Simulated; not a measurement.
**Angle-resolved view of the (001) face of LiPd (8-atom slab)**

Wanted: the bands by layer, the work function or ionisation potential, and valence spectra of the (001) face of LiPd (8-atom slab).

Calculated with an electronic-structure code; DFT, PBEsol, plane-wave PAW, default files, scalar-relativistic, in the first sound run; inputs show where later runs differ.

Report form: the programs' logs are mostly left out.

## (1) Starting point

The cell holds 8 atoms: 4 Li and 4 Pd. Cell: a = 2.767 Å, b = 2.767 Å, c = 27.457 Å, α = 90.0°, β = 90.0°, γ = 120.0°. It derives from LiPd. How the cell was made: stoichiometric; faces unlike. Regions: L1, 1 atom (1 Li); L2, 1 atom (1 Pd); L3, 1 atom (1 Li); mid, 2 atoms (1 Pd and 1 Li); rest, 3 atoms (2 Pd and 1 Li). Vacuum lies along c.

## (2) Relaxing the atoms

The cut or typed positions aren't at rest, and spectra shift with geometry, so the relaxation comes first. 3 atoms are held to stand for the bulk. A dipole correction cancels the field between unlike faces.

input.yaml reads:

```yaml
crystal:
  lattice:
    - [2.7673, 0.0, 0.0]
    - [-1.38365, 2.3965520999, 0.0]
    - [0.0, 0.0, 27.4571]
  atoms:
    - { symbol: Li, position: [0.333333333, 0.666666667, 0.76326706] }
    - { symbol: Pd, position: [0.0, 0.0, 0.6880479] }
    - { symbol: Li, position: [0.333333333, 0.666666667, 0.61282874] }
    - { symbol: Pd, position: [0.0, 0.0, 0.53760958] }
    - { symbol: Li, position: [0.333333333, 0.666666667, 0.46239042] }
    - { symbol: Pd, position: [0.0, 0.0, 0.38717126] }
    - { symbol: Li, position: [0.333333333, 0.666666667, 0.3119521] }
    - { symbol: Pd, position: [0.0, 0.0, 0.23673294] }
kpoints:
  mp_grid: { grid: [12, 12, 1] }
scf:
  occupations: { method: fermi_dirac, width: 0.05 }
  n_extra_bands: 8
hamiltonian:
  xc: pbesol
  pseudopotentials: { kind: paw }
output:
  forces: true
  write_potential: true
  volumetric_format: []
efield:
  axis: 3
  dipole_correction: true
relax:
  f_tol: 0.03
  max_steps: 45
  constraints: [{ sites: [5, 6, 7] }]
```

Started as:

```
dft run input.yaml --threads 4 --pin off --max-ram 12288MiB --backend cpu --events-out ev --progress --plain --runs-dir out
```

It took 14 s on 4 threads of Arm Neoverse V1, shared host; peak memory 0.56 GiB; 52 s of CPU time.

Step by step:

```tsv
step	energy less that of the first step (eV)	largest force component (eV/Å)
1	0.0000	0.3329
2	-0.0192	0.0313
3	-0.0193	0.0038
```

Forces are held to the 6 operations that the run works with; a distortion that breaks them can't arise in this run.

The atoms that moved most (Å):

```tsv
atom	dx	dy	dz	length
Li1	0.000	0.000	-0.106	0.106
Li5	0.000	0.000	-0.016	0.016
Li3	0.000	0.000	-0.015	0.015
Pd2	0.000	0.000	0.012	0.012
Pd4	0.000	0.000	-0.007	0.007
```

This step gave:

```yaml
free_energy: -28440.5914 eV
energy_at_zero_smearing: -28440.5767 eV
smearing_term_ts: 0.02953 eV
fermi_energy: 5.354 eV
symmetry_operations: 6
work_function_upper_face: 3.631 eV
work_function_lower_face: 5.514 eV
```

The relaxation ends 2.4 meV an atom lower, with a largest force component of 0.0038 eV/Å on the free atoms.

## (3) Layer-resolved bands, DOS and potential

The main run: bands along the zone's path, each state's share in the top and middle regions, the DOS and the planar potential.

input.yaml reads:

```yaml
crystal:
  lattice:
    - [2.7673, 0.0, 0.0]
    - [-1.38365, 2.3965520999, 0.0]
    - [0.0, 0.0, 27.4571]
  atoms:
    - { symbol: Li, position: [0.3333333333, 0.6666666667, 0.7593924657] }
    - { symbol: Pd, position: [0.0, 0.0, 0.6884669013] }
    - { symbol: Li, position: [0.3333333333, 0.6666666667, 0.6122668979] }
    - { symbol: Pd, position: [0.0, 0.0, 0.5373476329] }
    - { symbol: Li, position: [0.3333333333, 0.6666666667, 0.4618162226] }
    - { symbol: Pd, position: [0.0, 0.0, 0.38717126] }
    - { symbol: Li, position: [0.3333333333, 0.6666666667, 0.3119521] }
    - { symbol: Pd, position: [0.0, 0.0, 0.23673294] }
kpoints:
  mp_grid: { grid: [18, 18, 1] }
scf:
  occupations: { method: fermi_dirac, width: 0.05 }
  n_extra_bands: 8
hamiltonian:
  xc: pbesol
  pseudopotentials: { kind: paw }
output:
  forces: true
  write_potential: true
  volumetric_format: []
  efg: { contact_densities: true }
  dos:
    projected: true
    de: 0.05
    e_range: [-30, 12]
    method: { smearing: { sigma: 0.15, scheme: gaussian } }
  eigenstates:
    kpoints:
      - [0.33333333, 0.33333333, 0.0]
      - [0.31666667, 0.31666667, 0.0]
      - [0.3, 0.3, 0.0]
      - [0.28333333, 0.28333333, 0.0]
      - [0.26666667, 0.26666667, 0.0]
      - [0.25, 0.25, 0.0]
      # [... 40 more points ...]
      - [0.36666667, 0.26666667, 0.0]
      - [0.35, 0.3, 0.0]
    e_range: [-8.0, 4.0]
    unfold:
      supercell_matrix: [[1, 0, 0], [0, 1, 0], [0, 0, 1]]
      layers:
        axis: 3
        edges: [0.091051, 0.349562, 0.389036, 0.607089, 0.650366, 0.905074]
efield:
  axis: 3
  dipole_correction: true
```

The job ended after 27 s (4 threads; peak memory 0.74 GiB; 1.7 min of CPU time).

This step gave:

| Quantity | Value |
| --- | --- |
| free energy | -28440.6073 eV |
| energy at zero smearing | -28440.5929 eV |
| smearing term TS | 0.02885 eV |
| Fermi energy | 5.302 eV |
| zero of energy | Fermi level |
| share of occupied states in no projected shell | 0.0482 of the occupied states in the window |
| DOS at the Fermi level | 3.443 states/eV/cell |
| work function, upper face | 3.686 eV |
| work function, lower face | 5.479 eV |

A(k,E), total over k along the path and E. Zero: Fermi level.

Values in eV⁻¹, 12 rows by 16 columns, each cell a mean:
```
 1.2  2.3  1.1  0.8  1.0  1.0  0.2  0.6  1.1  0.9  0.8  1.1  2.0  1.9  3.0  1.0
 0.1  1.8  1.7  1.0  1.0  1.2  1.2  1.2  1.1  0.9  1.0  1.3  2.2  3.1  0.6  0.1
 0.1  0.2  2.7  1.2  1.1  1.3  1.4  1.4  1.2  1.0  1.1  2.5  3.5  0.6  0.1  0.1
 0.2  0.2  1.1  2.9  2.0  2.5  3.4  3.0  2.1  2.1  3.1  5.6  3.4  2.4  0.3  0.2
 1.4  2.0  2.4  5.0  6.0  5.8  7.0  6.3  5.5  6.6  7.6  4.1  3.2  4.3  3.8  1.5
 6.3  6.4  5.7  4.2  5.9  7.2  5.1  6.1  7.7  5.6  4.7  3.5  4.0  4.8  6.9  6.7
12.0  8.7  7.9  7.9  7.2  6.1  6.8  6.5  6.1  6.5  3.7  3.1  2.7  2.7  4.6 11.2
 1.8  4.5  5.5  5.7  3.2  2.4  2.4  2.4  2.7  3.5  4.3  4.2  4.1  4.5  5.9  2.1
 0.2  0.2  0.3  0.7  2.7  1.6  1.2  1.3  2.3  2.9  2.8  3.2  3.4  2.9  0.5  0.2
 0.1  0.1  0.1  0.1  0.6  2.7  2.8  2.9  1.6  0.2  0.2  0.2  0.2  0.2  0.1  0.1
 0.0  0.1  0.1  0.1  0.1  0.2  0.5  0.3  0.1  0.1  0.1  0.1  0.1  0.1  0.1  0.0
 0.0  0.0  0.0  0.0  0.0  0.1  0.1  0.1  0.1  0.0  0.0  0.0  0.0  0.0  0.0  0.0
```
Columns: k along the path (Å⁻¹) from 0 to 3.58; rows upwards: E (eV) from -7.7 to 2.86.

A(k,E), top over k along the path and E. Zero: Fermi level.

Values in eV⁻¹, 12 rows by 16 columns, each cell a mean:
```
0.59 0.53 0.28 0.28 0.29 0.07 0.03 0.04 0.21 0.31 0.24 0.31 0.48 0.35 0.90 0.53
0.04 0.78 0.41 0.26 0.36 0.33 0.08 0.22 0.38 0.27 0.26 0.39 0.46 1.09 0.37 0.04
0.02 0.10 0.91 0.46 0.28 0.45 0.49 0.50 0.34 0.26 0.58 0.50 0.96 0.20 0.04 0.02
0.03 0.04 0.40 0.78 0.66 0.37 0.51 0.43 0.44 0.76 0.45 1.51 1.03 0.44 0.04 0.03
0.07 0.08 0.12 0.97 1.36 1.84 2.21 2.01 1.58 1.38 1.65 0.59 0.26 0.72 0.33 0.08
0.81 1.10 1.25 1.00 1.34 1.42 0.91 1.12 1.57 1.16 1.36 1.11 1.27 1.42 1.78 0.98
3.51 2.30 1.81 1.73 2.02 1.90 2.11 2.05 1.87 1.95 0.90 0.70 0.58 0.58 1.08 3.21
0.75 1.64 1.93 1.90 0.79 0.77 0.79 0.78 0.74 0.80 1.06 1.00 0.96 1.06 1.80 0.88
0.06 0.07 0.08 0.23 0.75 0.16 0.09 0.10 0.46 0.90 0.94 1.03 1.06 0.98 0.19 0.06
0.02 0.03 0.03 0.03 0.20 0.83 0.77 0.85 0.55 0.06 0.05 0.07 0.08 0.05 0.03 0.02
0.01 0.01 0.01 0.02 0.02 0.07 0.20 0.12 0.03 0.02 0.02 0.02 0.02 0.02 0.01 0.01
0.01 0.01 0.01 0.01 0.01 0.02 0.02 0.02 0.01 0.01 0.01 0.01 0.01 0.01 0.01 0.01
```
Columns: k along the path (Å⁻¹) from 0 to 3.58; rows upwards: E (eV) from -7.7 to 2.86.

A(k,E), middle over k along the path and E. Zero: Fermi level.

Ten even steps from '0' (0.01 eV⁻¹) to '9' (6.11 eV⁻¹), each cell a mean:
```
011000000000000000000000111210
002100000000000000000000012000
000200000000000000010001120000
000110000000000000100012200000
000020000000100001000021000000
000002000100000100000122000000
000001100010001000002522300000
000000200012321000034100020000
000000254446664444653111112000
111234324231113234243344443421
235532113542224552321111124542
986542233457776556411111111369
775457765321111233321100000267
013555421222222222233333334520
000000120000000001221111133000
000000012000000022112333320000
000000001210001210000000000000
000000000023232100000000000000
000000000001110000000000000000
000000000000000000000000000000
000000000000000000000000000000
000000000000000000000000000000
```
Columns: k along the path (Å⁻¹) from 0 to 3.58; rows upwards: E (eV) from -7.7 to 2.86.

A(k,E), bottom over k along the path and E. Zero: Fermi level.

Ten even steps from '_' (0.01 eV⁻¹) to '@' (4.99 eV⁻¹), each cell a mean:
```
____..____________..__________..____________......__..______
______..____________..______..______________....__..________
________..____________::::::________________......__________
________..________________________________....______________
__________..______________________________......____________
__________....________......____________::--::::::__________
____________::....::--++**++--::::....----..______::________
..........::--++::::--::::::--::::--++**==------------......
::::--==++==::::++--..______..--==++--::::--------==++**--::
--++**--......--======::::::--++==----::..__________..--++--
@@++::--====--::::--++**##**++==--==--....__________....==@@
::==++++==++++==--::..................::--::::..::::----==::
____..::::::--::........................__............--..__
______________..::______________..::----::..____..::::______
________________..::__________..::______..::----::..________
__________________..::::..::::..____________________________
______________________..::..________________________________
____________________________________________________________
____________________________________________________________
____________________________________________________________
____________________________________________________________
____________________________________________________________
```
Columns: k along the path (Å⁻¹) from 0 to 3.58; rows upwards: E (eV) from -7.7 to 2.86.

Peaks of A(k,E) at the labelled points: for each region the eleven nearest the zero at most, each over 6 % of that point's highest, and the highest may be left out; weight and spread sum the levels within three half widths or 0.3 eV, so near peaks share levels. Peaks of the spectral function, the first 40 of 96 rows:

```tsv
point	weight on	E (eV)	A (1/eV)	weight near the peak	rms spread of levels (eV)
K	total	-2.88	19.98	11	0.134
K	total	-2.48	8.191	6	0.197
K	total	-2.26	10.29	6	0.168
K	total	-2.02	9.04	5	0.158
K	total	-1	3.467	1	0
K	top	-3.06	5.607	3.419	0.145
K	top	-2.92	5.813	3.294	0.13
K	top	-2.5	2.047	0.852	0.12
K	top	-2.2	1.57	0.762	0.142
K	top	-1.82	0.639	0.137	0
K	middle	-2.84	9.799	5.456	0.131
K	middle	-2.2	1.804	0.815	0.14
K	middle	-1.82	2.266	0.63	0.016
K	bottom	-2.82	0.742	0.186	0.074
K	bottom	-2.28	6.516	4.015	0.144
K	bottom	-2.02	7.038	3.091	0.125
K	bottom	-1	3.03	0.923	0
Γ	total	-3.58	4.098	2	0.123
Γ	total	-3.14	4.176	1	0
Γ	total	-2.56	18.92	7	0.068
Γ	total	-2.08	8.058	3	0.133
Γ	total	-1.8	4.824	3	0.133
Γ	total	-1.06	16.05	7	0.097
Γ	total	-0.32	7.138	2	0
Γ	total	0.04	3.926	1	0
Γ	total	0.8	3.426	1	0
Γ	total	1.62	3.309	1	0
Γ	top	-5.92	2.021	0.826	0.071
Γ	top	-3.82	1.456	0.71	0.123
Γ	top	-3.58	1.317	0.71	0.123
Γ	top	-3.14	0.967	0.202	0
Γ	top	-2.6	6.495	2.116	0.051
Γ	top	-1.78	1.526	0.391	0
Γ	top	-1.16	6.386	1.969	0.013
Γ	top	0.06	1.401	0.413	0
Γ	top	0.8	1.256	0.38	0
Γ	middle	-5.76	2.358	1.457	0.126
Γ	middle	-5.62	2.63	1.096	0.079
Γ	middle	-3.82	1.767	0.834	0.122
Γ	middle	-3.58	1.557	0.834	0.122
```

The DOS has structure finer than the step of the table below, so its rows give means over 0.5 eV, whole bins alone (the curve runs from -7.72 to 3.27 eV). Peaks (eV: height): total -3.52: 14.0, -2.42: 13.8; Pd 4d -3.52: 12.8, -2.42: 12.4; Li 2s -4.33: 0.890, -3.42: 1.04, 0.68: 1.22, 1.38: 1.15; Pd 5p* 2.17: 1.11, 2.77: 1.44; Li 2p* 2.17: 1.10, 2.77: 1.44.

* holds the states left over by the projection beside any projected weight of its own, shared among the starred shells. The DOS by E, zero at the Fermi level; means over each step; values in states/eV/cell:

```tsv
E (eV)	total	Pd 4d	Li 2s	Pd 5p*	Li 2p*	Pd 5s
-6.5	6.6e-5	0	4.5e-5	3.1e-6	3.0e-6	4.9e-6
-6.0	0.119	0.0198	0.0770	0.00721	0.00701	0.00798
-5.5	0.636	0.136	0.349	0.0601	0.0583	0.0319
-5.0	1.000	0.307	0.472	0.0942	0.0905	0.0359
-4.5	4.37	3.24	0.746	0.167	0.160	0.0567
-4.0	6.54	5.60	0.604	0.156	0.146	0.0368
-3.5	12.2	11.1	0.905	0.131	0.113	0.0212
-3.0	10.3	8.98	0.944	0.171	0.154	0.0153
-2.5	13.1	11.8	0.734	0.282	0.266	0.0117
-2.0	11.9	10.8	0.440	0.329	0.318	0.00909
-1.5	12.1	11.2	0.434	0.237	0.228	0.00533
-1.0	8.83	7.89	0.457	0.237	0.232	0.00631
-0.5	5.01	3.98	0.587	0.223	0.218	0.00462
0.0	3.13	1.90	0.709	0.260	0.256	0.00486
0.5	2.54	0.813	0.949	0.389	0.386	0.00494
1.0	2.66	0.507	0.904	0.622	0.619	0.00462
1.5	3.04	0.426	0.940	0.836	0.834	0.00352
2.0	2.92	0.283	0.615	1.01	1.01	0.00272
2.5	2.53	0.161	0.341	1.01	1.01	0.00164
3.0	2.27	0.125	0.220	0.964	0.963	0.00119
```

This run's widths, added to any smearing of the DOS itself: Gaussian 0.2 eV, Lorentzian 0.05 eV plus 0.03 an eV of depth. The intensity by binding energy, zero at the Fermi level; values in % of the maximum within 13 eV:

```tsv
binding energy (eV)	21.2 eV	100 eV	1486.7 eV	5414.7 eV	5950 eV
-1.0	0.606	0.606	0.637	0.658	0.659
-0.5	1.00	1.03	1.05	1.10	1.10
0.0	12.0	15.0	11.2	11.7	11.7
0.5	23.3	24.6	26.9	30.6	30.8
1.0	40.7	35.2	51.3	58.4	58.8
1.5	86.2	80.7	92.1	93.9	93.9
2.0	87.3	82.5	91.7	92.5	92.6
2.5	97.6	97.4	99.3	99.3	99.3
3.0	77.2	79.3	77.4	77.2	77.2
3.5	98.5	98.2	97.7	95.4	95.3
4.0	53.3	54.9	51.6	50.3	50.2
4.5	34.9	37.7	32.2	30.9	30.9
5.0	7.65	9.72	6.26	6.24	6.28
5.5	3.78	5.33	2.83	2.94	2.97
6.0	1.51	2.03	1.20	1.22	1.23
6.5	0.706	0.789	0.654	0.650	0.652
7.0	0.484	0.521	0.461	0.458	0.458
7.5	0.362	0.383	0.349	0.347	0.347
```

Maxima picked by a test of local sharpness, so broad peaks and shoulders can be missing; peaks within 0.45 eV of a curve's cut are left out. Valence peaks, by row:

```tsv
photon energy (eV)	binding energy (eV)	height (% of the maximum within 13 eV)	main shell	its share (%)
21.2	3.55	100	Pd 4d	97.66
21.2	2.45	98.21	Pd 4d	97.62
21.2	1.7	93.57	Pd 4d	98.66
100	3.55	100	Pd 4d	94.09
100	2.45	97.95	Pd 4d	93.55
100	1.7	89.09	Pd 4d	96.41
100	0.8	33.42	Pd 4d	79.03
100	0.2	25.45	Pd 4d	66.08
1487	3.55	98.81	Pd 4d	99.87
1487	2.45	100	Pd 4d	99.84
1487	1.7	97.57	Pd 4d	99.88
5415	3.5	96.29	Pd 4d	99.63
5415	2.45	100	Pd 4d	99.54
5415	1.7	97.88	Pd 4d	99.64
5950	3.5	96.16	Pd 4d	99.58
5950	2.45	100	Pd 4d	99.49
5950	1.7	97.88	Pd 4d	99.6
```

The planar mean, electrostatic potential oscillates, so the rows of the table below give means over windows of 1 Å about each position, cut where the curve ends. Its maxima inside the range that stand out by 2 % of the span (Å: eV): 1.6: 5.48, 7.7: 1.64, 9.4: 0.881, 11.9: 0.771, 13.6: 0.839, 15.9: 0.722, 17.7: 0.831, 20.0: 0.200. Its minima: 6.4: -18.0, 8.6: -5.03, 10.6: -18.3, 12.7: -5.40, 14.7: -18.4, 16.9: -5.44, 18.9: -18.4, 20.9: -6.14.

From the Fermi level. The planar mean, electrostatic potential by z; means over each step:

```tsv
z (Å)	planar mean, electrostatic potential (eV)
0	4.78
1	5.26
2	5.48
3	5.47
4	5.41
5	4.28
6	-8.90
7	-9.02
8	-0.827
9	-2.05
10	-7.18
11	-11.8
12	-1.05
13	-2.91
14	-5.08
15	-13.5
16	-0.867
17	-3.59
18	-2.96
19	-14.8
20	-1.97
21	-4.47
22	1.24
23	3.26
24	3.63
25	3.68
26	3.76
27	4.26
```

Shapes are the site's partial DOS without matrix elements, which overweights lines from ligand s bands. Intensity, Pd L-beta2 against emission energy less the core level's binding energy, zero at the Fermi level; read off at these points:

```tsv
emission energy less the core level's binding energy (eV)	intensity, Pd L-beta2 (% of the unpolarised maximum)
-7.72	8.13
-7.53	8.84
-7.22	10.1
-7.03	11.1
-6.72	12.8
-6.53	14.3
-6.22	16.9
-6.03	19.0
-5.72	22.9
-5.53	26.1
-5.22	32.0
-5.03	36.7
-4.72	44.9
-4.53	51.1
-4.33	57.6
-4.03	67.7
-3.83	74.1
-3.52	82.9
-3.33	87.8
-3.02	93.7
-2.83	96.6
-2.52	99.3
-2.33	100.0
-2.02	99.0
-1.82	97.0
-1.62	93.9
-1.32	87.1
-1.12	81.4
-0.82	71.5
-0.62	64.4
-0.33	53.8
-0.12	47.2
-0.03	44.1
0.17	38.2
0.38	33.1
0.68	26.8
0.88	23.4
1.18	19.3
1.38	17.1
```

Recipe: projected DOS times atomic cross section and asymmetry factor (unpolarised light, 90° from the beam), occupied states only, Fermi edge at 300 K, a Lorentzian width of 0.05 eV growing by 0.03 eV per eV of binding energy, and a resolution of 0.2 eV. Each atom is damped by exp[−depth/(λ cos θ)], θ = 60° from the normal, λ from the universal curve. Curves are cut 10 eV under the photon energy, above any shell that the free atom's threshold puts out of reach, or at the lower edge of the window: 7.8 eV at 21.2 eV, 7.8 eV at 100 eV, 7.8 eV at 1486.7 eV, 7.8 eV at 5414.7 eV and 7.8 eV at 5950 eV. A star in tables and legends marks shells that hold the states left over by the projection (4.8 % of the filled ones), a stand-in for orbitals that the files don't project on. Matrix elements of the solid and inelastic losses aren't modelled, nor non-dipole terms, which matter above 3 keV.

[end of part 1 of 2]

[Logs are printed without paths, hosts, clocks, repeated set-up lines and the standing remarks that a program may print on its own settings, such as how far it seeks lower states.]

[Hosts, paths, dates, database ids (printed as entryN), source tags and the programs' standing remarks are cut or masked in the printed files.]

[Maps of the electrostatic potential energy from the program leave out the sawtooth potential of an applied field or a dipole correction, so their vacuum need not be flat; work functions include it.]
